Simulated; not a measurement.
# Which way do the moments of EuFe2P2 point?, part 2 of 2

Spin–orbit coupling ties the moments of EuFe2P2 to the lattice. Along which direction, and how strongly?

Plane-wave spin-polarised DFT; first run at LDA with U = 6 eV on Eu f; each input names its own settings.

So far: Starting point; The magnetic state; Anisotropy on a 16×16×16 mesh.

**3. Anisotropy on a 16×16×16 mesh (continued)**

Level of this step: LDA with U = 6 eV on Eu f; plane-wave spin-polarised DFT, collinear, default PAW files, magnetocrystalline anisotropy from one run's states.

Force theorem, second variation; meV a cell from the first direction. Anisotropy, by row:

| x | y | z | energy (meV) | energy tetrahedra (meV) | beyond first order (meV) | spread (meV) | spread tetrahedra (meV) | on atom Eu1 (meV) | on atom Fe2 (meV) | on atom Fe3 (meV) | on atom P4 (meV) | on atom P5 (meV) |
| --- | --- | --- | --- | --- | --- | --- | --- | --- | --- | --- | --- | --- |
| 0 | 0 | 1 | 0 | 0 | 0.2772 | 0 | 0 | 0 | 0 | 0 | 0 | 0 |
| -0.7071 | 0.7071 | 0 | 0.1961 | 0.2224 | 0.2002 | 0.002912 | 0.0596 | 0.1495 | -0.003253 | -0.003253 | 0.006248 | 0.006248 |
| -1 | 0 | 0 | 0.212 | 0.2371 | 0.1984 | 0.005016 | 0.05861 | 0.1725 | -0.002875 | -0.002875 | 0.006053 | 0.006053 |
| -0.5 | 0.5 | 0.7071 | 0.08757 | 0.101 | 0.1553 | 0.001511 | 0.03146 | 0.05884 | -0.001295 | -0.001295 | 0.003182 | 0.003182 |

Energies count from the first direction. The columns «spread» are the scatter between sub-meshes. A cell here is the cell of the run, with 5 atoms. «Beyond first order» is the run's estimate of what its approximation leaves out. The last columns give the parts found on single atoms, which need not add up to the whole.

The directions spread over 0.212 meV a cell, the easiest of those tried, (0.00, 0.00, 1.00), lying 0° from the conventional c axis. The largest of the run's measures of uncertainty (scatter between sub-meshes where computed, gap between the sums, terms beyond first order) is 0.277 meV.

**4. Anisotropy on a 10×10×10 mesh**

Differences of this size are sensitive to the sampling, so the pass is repeated on another mesh.

input.yaml

```yaml
crystal:
  lattice:
    - [-1.8879861626, 1.8879861626, 5.4011464988]
    - [1.8879861626, -1.8879861626, 5.4011464988]
    - [1.8879861626, 1.8879861626, -5.4011464988]
  atoms:
    - { symbol: Eu, position: [0.0, 0.0, 0.0], spin: 6.9 }
    - { symbol: Fe, position: [0.75, 0.25, 0.5] }
    - { symbol: Fe, position: [0.25, 0.75, 0.5] }
    - { symbol: P, position: [0.65069117, 0.65069117, 0.0] }
    - { symbol: P, position: [0.34930883, 0.34930883, 0.0] }
magnetization:
  spin_polarized: true
kpoints:
  mp_grid: { grid: [14, 14, 14] }
hamiltonian:
  xc: lda
  hubbard: { sites: [{ species: Eu, l: f, u_eff: 6.0 }] }
scf:
  occupations: { method: fermi_dirac, width: 0.15 }
  lower_state_search: "off"
output:
  eigenstates:
    nscf_kmesh: { grid: [10, 10, 10] }
    top_band: c90
    magnetocrystalline_anisotropy: {}
checkpoint:
  read: ground.run
```

On the command line:

```console
$ dft run input.yaml --threads 4 --pin off --max-ram 8192MiB --backend cpu --events-out ev --progress --plain --runs-dir out
```

Numbers of over 12 decimals in the logs are rounded to 6 here.

The program printed:

```text
[...]
Crystal: 5 atoms, lattice volume = 77.009 Å³
Basis set: ecut = 420 eV, 1487 PW (Γ), FFT grids on a1+a3, a2+a3, a3
Bands: 41, of which v1, the nominal top of the filled ones, is band 30 counted from 1 (29 counted from 0)
Symmetry: 16 space group operations
[...]
k-points: 244 of 2744
[...]
SCF iter   3: F=-18862.489636 eV  HF=-18862.489636 eV  |F-HF|=2.95e-9  |Δ(HF+E_count)|=  2.11e-10  Δρ=1.97e-6 (↑1.97e-6 ↓1.53e-6)  dr2=6.59e-9  dr2_m=8.80e-10  M=6.978 μB ∫|m|=7.211 μB  ethr=2.56e-11  ⟨swp⟩=1.4  Hψ=48166  notcnv=0
SCF 1 converged in 3 iterations: F = -18862.489636 eV  dr2 = 6.59e-9
[...]
Magnetocrystalline anisotropy: 0 of 102 k-points coupled
Magnetocrystalline anisotropy: 64 of 102 k-points coupled
Magnetocrystalline anisotropy: 102 of 102 k-points coupled
[...]
SCF converged after 3 iterations
Magnetization: 6.9778 μB (32.9889 up, 26.0111 down)
Absolute magnetization: 7.2115 μB (∫|ρ↑−ρ↓|, with the PAW one-centre terms)
[...]
Per-site moments (μB) at R_I (Å): [(6.870003, 1.289928), (-0.035258, 0.895734), (-0.035258, 0.895734), (-0.016028, 0.895734), (-0.016028, 0.895734)]
Free energy (F): -18862.489636 eV
[...]
Internal energy: -18862.279753 eV  (E = F + TS)
E sigma→0 (E₀):  -18862.384695 eV
Entropy (-TS):   -0.209883 eV (-41.977 meV/atom)
Fermi energy:    14.359591 eV
[...]
--- Band table (eV; the first three rows and the last of 488) ---
  k-point 0 ↑: bands = [... 26 lower, 12.6590, 12.6590, 13.4963, 13.7375, 13.8954, 14.1263, 14.1263, 14.5042, ... 7 higher]
  k-point 1 ↑: bands = [... 26 lower, 12.6370, 12.6414, 13.5607, 13.6447, 13.8366, 14.0347, 14.0676, 14.5252, ... 7 higher]
  k-point 2 ↑: bands = [... 26 lower, 12.5976, 12.6342, 13.4879, 13.6811, 13.6838, 13.8037, 13.8835, 14.5760, ... 7 higher]
  k-point 243 ↓: bands = [... 26 lower, 14.8934, 15.3335, 16.1665, 17.5256, 17.5256, 18.5857, 19.6878, 19.9294, ... 7 higher]
Occupation matrices written to <dir>
```

The job ended after 57 s (4 threads of Arm Neoverse V2, shared host; peak memory 1.5 GiB).

This step gave:

| Property | Result |
| --- | --- |
| free energy | -18862.4896 eV |
| magnetization | 6.978 μB |
| symmetry operations | 16 |
| final state | ferromagnetic |
| electrons in the Hubbard shells | 6.948 electrons |
| kernel scale | 1.005 |
| Goldstone residual | 0.006800 |
| uniaxial constants K1, K2 | 0.1545, 0.04990 meV |
| K1, K2 by tetrahedra | 0.1883, 0.06752 meV |

Force theorem, second variation; meV a cell from the first direction. Anisotropy, by row:

| x | y | z | energy (meV) | energy tetrahedra (meV) | beyond first order (meV) | spread (meV) | spread tetrahedra (meV) | on atom Eu1 (meV) | on atom Fe2 (meV) | on atom Fe3 (meV) | on atom P4 (meV) | on atom P5 (meV) |
| --- | --- | --- | --- | --- | --- | --- | --- | --- | --- | --- | --- | --- |
| 0 | 0 | 1 | 0 | 0 | 0.2771 | 0 | 0 | 0 | 0 | 0 | 0 | 0 |
| -0.7071 | 0.7071 | 0 | 0.1965 | 0.2481 | 0.2001 | 0.03207 | 0.1567 | 0.15 | -0.003261 | -0.003261 | 0.006244 | 0.006244 |
| -1 | 0 | 0 | 0.2124 | 0.2635 | 0.1984 | 0.02845 | 0.1545 | 0.173 | -0.002886 | -0.002886 | 0.006048 | 0.006048 |
| -0.5 | 0.5 | 0.7071 | 0.08776 | 0.1091 | 0.1553 | 0.01623 | 0.08106 | 0.05903 | -0.001297 | -0.001297 | 0.00318 | 0.00318 |

The directions spread over 0.212 meV a cell, the easiest of those tried, (0.00, 0.00, 1.00), lying 0° from the conventional c axis. The largest of the run's measures of uncertainty (scatter between sub-meshes where computed, gap between the sums, terms beyond first order) is 0.277 meV.

**5. The meshes together**

| mesh | range of energies (meV a cell) | easiest, from c (°) | time |
| --- | --- | --- | --- |
| 10×10×10 | 0.212 | 0 | 57 s |
| 16×16×16 | 0.212 | 0 | 2.2 min |

**6. What came out**

```
spread of the directions' energies : 0.212 meV a cell
largest measure of uncertainty     : 0.277 meV
```

What this shows: The easy direction is not determined: the directions spread over 0.212 meV a cell, while its error estimate, its scatter between sub-meshes or the gap between its two sums reaches 0.277 meV. Between the last two meshes the direction of the smeared sum stays and the size goes from 0.212 to 0.212 meV.

Caveats: The dipole–dipole energy is not included. The cell is a computed entry of a database, at its computed volume; whether it is the phase that this substance takes at low temperature was not checked, so the results belong to this structure alone. The program's own search for lower states was off in the run that this rests on. The 4f shell is half filled, so it carries no orbital moment to first order.

[Logs and program files are shortened in this print: banners, set-up blocks, solver, clock and traceback lines can be left out without a mark of their own.]

[Logs are printed without paths, hosts, clocks, repeated set-up lines and the standing remarks that a program may print on its own settings, such as how far it seeks lower states.]

[Hosts, paths, dates, database ids (printed as entryN), source tags and the programs' standing remarks are cut or masked in the printed files.]

[Where a cell is said to come from a database of computed structures, the database is the Materials Project.]
